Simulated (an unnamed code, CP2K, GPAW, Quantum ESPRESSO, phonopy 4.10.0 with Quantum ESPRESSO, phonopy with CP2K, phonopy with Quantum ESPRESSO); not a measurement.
# Li2O (Fm-3m once relaxed): frozen phonons in the unit cell, part 2 of 2

Aim: the zone-centre modes of Li2O (Fm-3m once relaxed) from the forces on displaced atoms, in more than one program.

unnamed code; DFT LDA, scalar-relativistic, plane waves, PAW (first level; the others are named where they enter).

So far. Step 4 (Relaxing the cell and atoms): Little changed from the start: no atom moved by 0.005 Å and no cell edge by 0.1 %. Step 5 (Tight relaxation): The pressure is down to 0.005 GPa, small enough for phonons. The relaxed cell has a = 4.494 Å (conventional setting).

### 6. Reference phonons by linear response

Linear response needs no supercell and no finite shift, so it serves as the reference. The response to a field is asked too, for the Born charges and infrared strengths.

Input file input.yaml:

```yaml
crystal:
  lattice:
    - [1.588794131, 0.9172907192, 2.5945489587]
    - [-1.588794131, 0.9172907192, 2.5945489587]
    - [0.0, -1.8345814385, 2.5945489587]
  atoms:
    - { symbol: Li, position: [0.2499969163, 0.2499969163, 0.2499969163] }
    - { symbol: Li, position: [0.7500030837, 0.7500030837, 0.7500030837] }
    - { symbol: O, position: [0.0, 0.0, 0.0] }
kpoints:
  mp_grid: { grid: [8, 8, 8] }
hamiltonian:
  xc: lda
scf:
  occupations: { method: fixed }
output:
  eigenvalues: true
phonons:
  method: dfpt
  dielectric: true
  rigid_motions: translations
```

Launch:

```
dft run input.yaml --threads 4 --pin off --max-ram 9216MiB --backend cpu --events-out ev --progress --plain --runs-dir out
```

Numbers of over 12 decimals in the logs are rounded to 6 here.

The log of the run:

```text
[...]
Crystal: 3 atoms, lattice volume = 22.688 Å³
Basis set: ecut = 420 eV, 459 PW (Γ), exchange–correlation on 48×48×48 points (8 copies of the dense FFT grid, shifted against one another)
Bands: 10, of which v1, the nominal top of the filled ones, is band 6 counted from 1 (5 counted from 0)
Symmetry: 12 space group operations
k-points: 150 of 512 (irreducible under 2 space group operations, time reversal used)
[...]
SCF iter   1: F=—  HF=-961.945898 eV  |F-HF|=—  |Δ(HF+E_count)|=         —  Δρ=1.68e-2  dr2=5.46e-2  ethr=1.77e-3  ⟨swp⟩=3.9  Hψ=7348  notcnv=0  defer=220
[...]
SCF iter   7: F=-961.921053 eV  HF=-961.921053 eV  |F-HF|=0.00e0  |Δ(HF+E_count)|=  4.72e-10  Δρ=2.23e-7  dr2=3.36e-12  ethr=1.00e-12  ⟨swp⟩=5.9  Hψ=6820  notcnv=0
SCF 1 converged in 7 iterations: F = -961.921053 eV  dr2 = 3.36e-12
[...]
DFPT response loops at Γ: preconditioner auto → none (the input reference at scf.mixing.eps_inf says where Resta's filter doesn't serve); β = 0.50; Broyden in place of MSR1
SCF converged after 7 iterations
Free energy (F): -961.921053 eV
[...]
Internal energy: -961.921053 eV  (E = F + TS)
E sigma→0 (E₀):  -961.921053 eV
Fermi energy:    3.144385 eV
[...]
--- Band table (eV; the first three rows and the last of 150) ---
[...]
--- Phonons (Γ-DFPT): 4 representative perturbations + reference, on 150 of 512 k-points (Σ response iterations 14) ---
  k mesh reduced under 2 symmetry operations, with k and −k counted as one. Each operation leaves every solved perturbation unchanged. A smaller set is not considered because the run solves the response to a homogeneous field
  ASR residual: 1.665e-4 → 0.000e0 eV/Å²; symmetrization residual: 2.456e-7 eV/Å²
  ASR residual per site (eV/Å²): 1.86e-5 1.86e-5 1.67e-4
  Γ frequencies (cm⁻¹): 0.00 0.00 0.00 478.78 478.78 478.78 561.28 561.28 561.29
  ε∞ (high-frequency dielectric tensor):
        2.908912     0.000000     0.000000
        0.000000     2.908912    -0.000000
        0.000000    -0.000000     2.908918
  ε⁰ (static dielectric tensor: ions relaxed, cell fixed):
        6.911738     0.000000     0.000000
        0.000000     6.911738    -0.000000
        0.000000    -0.000000     6.911839
  ε⁰ − ε∞ (ionic part):
        4.002826     0.000000     0.000000
        0.000000     4.002826    -0.000000
        0.000000    -0.000000     4.002922
  softest optical mode at Γ: 478.78 cm⁻¹; the repairs (sum rule, projections) moved no ω² at Γ by more than (1.71 cm⁻¹)²
  Born effective charges Z* (e; rows j = field, columns β = displacement):
    site 0:
         0.88661   -0.00000    0.00000
         0.00000    0.88661   -0.00000
         0.00000   -0.00000    0.88661
    site 1:
         0.88661    0.00000    0.00000
         0.00000    0.88661   -0.00000
         0.00000   -0.00000    0.88661
    site 2:
        -1.77321   -0.00000   -0.00000
         0.00000   -1.77321    0.00000
         0.00000    0.00000   -1.77322
  Z* charge neutrality: 7.196e-6 e pre-enforcement
  k-mesh period / interband length: 25.4 Å / 1.07 Å = 23.72 at k = (0.0000, -0.5000, -0.5000), direct gap 6.534 eV — 14 or more, which is no proof of convergence
  optical modes at Γ without the LO–TO term, one row a degenerate level:
      ω (cm⁻¹)  modes    IR ((D/Å)²/amu)
        478.78      1             9.7605
        478.78      2            19.5208
        561.28      2             0.0000
        561.29      1             0.0000
  optical modes at Γ + LO–TO along q̂ = [1.0000, 0.0000, 0.0000]:
      ω (cm⁻¹)  modes    IR ((D/Å)²/amu)
        478.78      1             9.7605
        478.78      1             9.7604
        561.28      2             0.0000
        561.29      1             0.0000
        738.01      1             9.7604
  optical modes at Γ + LO–TO along q̂ = [0.0000, 1.0000, 0.0000]:
      ω (cm⁻¹)  modes    IR ((D/Å)²/amu)
        478.78      1             9.7605
        478.78      1             9.7604
        561.28      2             0.0000
        561.29      1             0.0000
        738.01      1             9.7604
  optical modes at Γ + LO–TO along q̂ = [0.0000, 0.0000, 1.0000]:
      ω (cm⁻¹)  modes    IR ((D/Å)²/amu)
        478.78      2            19.5208
        561.28      2             0.0000
        561.29      1             0.0000
        738.01      1             9.7605
```

It took 4.6 s on 4 threads of Intel Xeon Platinum 8488C (Sapphire Rapids), shared host; peak memory 0.42 GiB; 16 s of CPU time.

Worked out from the results:

| Property | Result |
| --- | --- |
| sum-rule residual before enforcement | 1.67e-4 eV/Å² |
| miss of the charge sum rule | 7.20e-6 e |
| highest optical zone-centre mode (no LO-TO term) | 561.3 cm⁻¹ |
| lowest optical zone-centre mode | 478.8 cm⁻¹ |
| mean high-frequency dielectric constant | 2.909 |
| largest Born charge in size (third of the trace) | 1.773 e |
| mean static dielectric constant | 6.912 |
| highest mode moved by the LO-TO term | 738.0 cm⁻¹ |

No LO-TO term; unit eigenvectors of the mass-weighted matrix. The modes at Γ (shares of kinetic energy by element, %):

```csv
mode,frequency (cm⁻¹),Li %,O %
1,0.0,46,54
2,0.0,46,54
3,0.0,46,54
4,478.8,54,46
5,478.8,54,46
6,478.8,54,46
7,561.3,100,0
8,561.3,100,0
9,561.3,100,0
```

Displacements in mode 4 (478.8 cm⁻¹), the largest set to 1:
```
Li1  0.00  0.00 -1.00
Li2  0.00  0.00 -1.00
O3   0.00  0.00  0.87
```

Displacements in mode 9 (561.3 cm⁻¹), the largest set to 1:
```
Li1  0.00  0.00 -1.00
Li2  0.00  0.00  1.00
O3   0.00  0.00  0.00
```

Transverse modes. Lines of the infrared spectrum (strongest = 100):

```csv
position (cm⁻¹),lines merged,"IR intensity ((D/Å)²/amu), degenerate modes summed, relative"
479,2,100
561,2,0.0
```

The lowest optical mode at Γ lies at 479 cm⁻¹.

### 7. Forces on displaced atoms, Quantum ESPRESSO LDA

At the zone centre all cells move alike, so single atoms of the unit cell are moved, by 0.02 Å along the few directions that symmetry leaves unlike. Plane waves with JTH PAW potentials: the basis doesn't move with the atoms and converges with the cutoff.

This step: DFT LDA, scalar-relativistic, plane waves, JTH PAW pseudopotentials (Quantum ESPRESSO 7.5).

Input file forces.py:

```python
import os
import numpy as np
from ase.io import read, write
from ase.calculators.espresso import Espresso, EspressoProfile
from glob import glob

def calculator(label):
    return Espresso(profile=EspressoProfile(command='mpirun -n 4 pw.x -nk 4', pseudo_dir=os.path.abspath('pseudo')), directory=label,
                    pseudopotentials={'Li': 'Li.upf', 'O': 'O.upf'}, kpts=(8, 8, 8),
                    input_data=dict(ecutwfc=50.0, ecutrho=250.0, occupations='smearing', smearing='gaussian', degauss=0.002, conv_thr=1e-10,
                                    mixing_beta=0.7, electron_maxstep=200, tprnfor=True, tstress=False))

forces = []
for name in sorted(glob('POSCAR-*')):
    atoms = read(name, format='vasp')
    atoms.calc = calculator(name.replace('POSCAR', 'disp'))
    forces.append(atoms.get_forces())
    print(name, 'energy', round(atoms.get_potential_energy(), 6), 'eV  largest force', round(float(abs(forces[-1]).max()), 5), 'eV/A', flush=True)
np.save('forces.npy', np.array(forces))
```

Input file POSCAR:

```
Li O 
 1.0000000000000000
     1.5887941310117655    0.9172907192098737    2.5945489587058921
    -1.5887941310117655    0.9172907192098737    2.5945489587058921
     0.0000000000000000   -1.8345814384697479    2.5945489586882151
 Li  O  
   2   1
Direct
  0.2499969163000000  0.2499969162999999  0.2499969163000000
  0.7500030837000000  0.7500030837000000  0.7500030837000001
  0.0000000000000000 -0.0000000000000000 -0.0000000000000000
```

Input file displace.py:

```python
import phonopy
from phonopy.interface.calculator import read_crystal_structure, write_supercells_with_displacements

cell, info = read_crystal_structure('POSCAR', interface_mode='vasp')
ph = phonopy.Phonopy(cell, supercell_matrix=[1, 1, 1], primitive_matrix='P')
ph.generate_displacements(distance=0.02)
write_supercells_with_displacements('vasp', ph.supercell, ph.supercells_with_displacements)
ph.save('phonopy_disp.yaml')
print(len(ph.supercells_with_displacements), 'displaced supercells of', len(ph.supercell), 'atoms')
```

Launch:

```
python displace.py
python forces.py
```

The log of the run:

```text
POSCAR-001 energy -961.349732 eV  largest force 0.09205 eV/A
POSCAR-002 energy -961.349726 eV  largest force 0.09557 eV/A
POSCAR-003 energy -961.349566 eV  largest force 0.10716 eV/A
```

The largest force components lie between 0.092 and 0.11 eV/Å.

### 8. Force constants by phonopy, Quantum ESPRESSO LDA

Forces over shifts give the constants, symmetry fills in the rest, and the drift of the forces is removed so that the acoustic modes vanish at Γ.

Input file phonons.py:

```python
import numpy as np
import phonopy

ph = phonopy.load('phonopy_disp.yaml', produce_fc=False, is_nac=False)
f = np.load('forces.npy')
ph.forces = f - f.mean(axis=1, keepdims=True)
ph.produce_force_constants()
ph.symmetrize_force_constants()
ph.run_qpoints([[0, 0, 0]])
print('THz', np.round(ph.qpoints.frequencies[0], 3))
ph.set_irreps([0, 0, 0], degeneracy_tolerance=0.05)
ph.show_irreps()
```

Launch:

```
python phonons.py
```

The log of the run:

```text
THz [ 0.     0.     0.    14.689 14.689 14.689 17.    17.    17.001]

-------------------------------
  Irreducible representations
-------------------------------
q-point: [0. 0. 0.]
Point group: -3m
Point group at q-point: -3m

Original rotation matrices:

     1         2         3         4         5         6
 --------  --------  --------  --------  --------  --------
  1  0  0  -1  0  0   0  0  1   0  0 -1   0  1  0   0 -1  0
  0  1  0   0 -1  0   1  0  0  -1  0  0   0  0  1   0  0 -1
  0  0  1   0  0 -1   0  1  0   0 -1  0   1  0  0  -1  0  0

     7         8         9        10        11        12
 --------  --------  --------  --------  --------  --------
  0  0 -1   0  0  1   0 -1  0   0  1  0  -1  0  0   1  0  0
  0 -1  0   0  1  0  -1  0  0   1  0  0   0  0 -1   0  0  1
 -1  0  0   1  0  0   0  0 -1   0  0  1   0 -1  0   0  1  0

Transformation matrix:

 0.667 -0.333 -0.333
 0.333  0.333 -0.667
 0.333  0.333  0.333

Rotation matrices after transformation matrix:

     E         i        C3        S6        C3        S6
 --------  --------  --------  --------  --------  --------
  1  0  0  -1  0  0   0 -1  0   0  1  0  -1  1  0   1 -1  0
  0  1  0   0 -1  0   1 -1  0  -1  1  0  -1  0  0   1  0  0
  0  0  1   0  0 -1   0  0  1   0  0 -1   0  0  1   0  0 -1

    C2'       sgd       C2'       sgd       C2'       sgd
 --------  --------  --------  --------  --------  --------
  0  1  0   0 -1  0   1 -1  0  -1  1  0  -1  0  0   1  0  0
  1  0  0  -1  0  0   0 -1  0   0  1  0  -1  1  0   1 -1  0
  0  0 -1   0  0  1   0  0 -1   0  0  1   0  0 -1   0  0  1

Character table:

  1 (  -0.000): Not found. Try adjusting tolerance value in IRREPS.
    ( 3,   0.0) ( 3, 180.0) ( 0,   0.0) ( 0,   0.0) ( 0,   0.0) ( 0,   0.0)
    ( 1, 180.0) ( 1,   0.0) ( 1, 180.0) ( 1,   0.0) ( 1, 180.0) ( 1,   0.0)

  4 (  14.689): Not found. Try adjusting tolerance value in IRREPS.
    ( 3,   0.0) ( 3, 180.0) ( 0,   0.0) ( 0,   0.0) ( 0,   0.0) ( 0,   0.0)
    ( 1, 180.0) ( 1,   0.0) ( 1, 180.0) ( 1,   0.0) ( 1, 180.0) ( 1,   0.0)

  7 (  17.000): Not found. Try adjusting tolerance value in IRREPS.
    ( 3,   0.0) ( 3,   0.0) ( 0,   0.0) ( 0,   0.0) ( 0,   0.0) ( 0,   0.0)
    ( 1,   0.0) ( 1,   0.0) ( 1,   0.0) ( 1,   0.0) ( 1,   0.0) ( 1,   0.0)
```

Worked out from the results:

| Quantity | Value |
| --- | --- |
| highest optical zone-centre mode (no LO-TO term) | 567.1 cm⁻¹ |
| lowest optical zone-centre mode | 490.0 cm⁻¹ |

No LO-TO term; unit eigenvectors of the mass-weighted matrix. Modes at Γ, with each element's share of the kinetic energy:

```csv
mode,frequency (cm⁻¹),Li %,O %
1,0.0,46,54
2,0.0,46,54
3,0.0,46,54
4,490.0,54,46
5,490.0,54,46
6,490.0,54,46
7,567.1,100,0
8,567.1,100,0
9,567.1,100,0
```

The highest optical mode goes from 561 cm⁻¹ in the first level to 567 cm⁻¹ in the same cell.

### 9. The two compared: unnamed-code LDA and Quantum ESPRESSO LDA JTH PAW 50

Modes are matched by rank at each shared wavevector, so modes of unlike symmetry can be paired where their order differs.

Numbers from this step:

* root-mean-square difference: 8.91 cm⁻¹
* largest difference: 11.19 cm⁻¹

Mode numbers are those of the first run; the acoustic modes at Γ are left out. Frequencies side by side, by row:

```csv
q (reciprocal lattice),mode,unnamed-code LDA (cm⁻¹),Quantum ESPRESSO LDA JTH PAW 50 (cm⁻¹)
0 0 0,4,478.8,490
0 0 0,5,478.8,490
0 0 0,6,478.8,490
0 0 0,7,561.3,567.1
0 0 0,8,561.3,567.1
0 0 0,9,561.3,567.1
```

The largest difference on the solved modes is 11.2 cm⁻¹, 2.0 % of the first level's highest frequency, between 479 and 490 cm⁻¹ as paired by rank.

### 10. Displaced cells, GPAW LDA dzp

Atomic orbitals (dzp) on a grid make a smaller and less complete basis than plane waves.

This step: DFT LDA, scalar-relativistic, numerical atomic orbitals (dzp), GPAW PAW setups (GPAW 26.7.0).

Input file forces.py:

```python
import os
import numpy as np
from ase.io import read, write
from gpaw import GPAW, FermiDirac
from glob import glob
from ase.parallel import parprint, world

def calculator(label):
    return GPAW(mode='lcao', basis='dzp', h=0.14, xc='LDA', kpts={'size': (8, 8, 8), 'gamma': True},
                occupations=FermiDirac(0.01), convergence={'density': 1e-7}, maxiter=200, txt=label + '.txt')

forces = []
for name in sorted(glob('POSCAR-*')):
    atoms = read(name, format='vasp')
    atoms.calc = calculator(name.replace('POSCAR', 'disp'))
    forces.append(atoms.get_forces())
    parprint(name, 'energy', round(atoms.get_potential_energy(), 6), 'eV  largest force', round(float(abs(forces[-1]).max()), 5), 'eV/A', flush=True)
if world.rank == 0:
    np.save('forces.npy', np.array(forces))
```

POSCAR is that of step 7.

displace.py is that of step 7.

Launch:

```
python displace.py
mpirun -n 4 gpaw python forces.py
```

The log of the run:

```text
POSCAR-001 energy -15.231824 eV  largest force 0.10841 eV/A
```

Hardware: 4 MPI ranks.

The run was cut off at its time limit.

The time allotted to this level ran out, so this level gives no phonons.

### 11. All levels side by side

Results are set side by side.

Optical modes at the zone centre, no LO-TO term. Levels:

```csv
level,volume (Å³/atom),highest (cm⁻¹),median (cm⁻¹),lowest optical (cm⁻¹),imaginary modes,CPU time (s)
unnamed-code LDA,7.563,561.3,520,478.8,0,16.1
Quantum ESPRESSO LDA JTH PAW 50,7.563,567.1,528.5,490,0,-
```

The highest mode spans 561.3 to 567.1 cm⁻¹ over the rows.

### 12. What came out

```json
{
 "space group after relaxation": "Fm-3m",
 "volume per atom": "7.56 Å³",
 "gap on the k-mesh": "4.96 eV",
 "highest and lowest optical mode, unnamed-code LDA": "561 and 479 cm⁻¹",
 "highest and lowest optical mode, Quantum ESPRESSO LDA JTH PAW 50": "567 and 490 cm⁻¹",
 "highest optical zone-centre mode (no LO-TO term) (first level)": "561.3 cm⁻¹"
}
```

In words: With unnamed-code LDA the optical modes of Li2O at the zone centre run from 479 to 561 cm⁻¹, so it is stable at Γ. Without the LO-TO term the highest polar mode is the transverse one. In the first level's cell, Quantum ESPRESSO LDA JTH PAW 50 misses unnamed-code LDA by 1.6 % of its highest frequency (root mean square). Where modes are paired by rank, a crossing of modes can hide larger changes than these shares show. The relaxed volume lies over 12 % from the listed cell, so the listed entry may be faulty or another phase. Run on this crystal but set aside and not shown: CP2K GFN1-xTB (far from the first level; it missed the first level by 112 % in the root mean square). No phonons were obtained from GPAW LDA dzp. No row of the table has an imaginary mode at the zone centre; other wavevectors were not solved. No LO-TO term was added to the displaced-cell results, so polar modes near Γ lack their splitting. These are harmonic frequencies at zero temperature: anharmonic shifts and linewidths and thermal expansion are left out.

[Host names and launcher messages were left out of these logs when they were recorded.]

[Logs are printed without paths, hosts, clocks, repeated set-up lines and the standing remarks that a program may print on its own settings, such as how far it seeks lower states.]

[Hosts, paths, dates, database ids (printed as entryN), source tags and the programs' standing remarks are cut or masked in the printed files.]
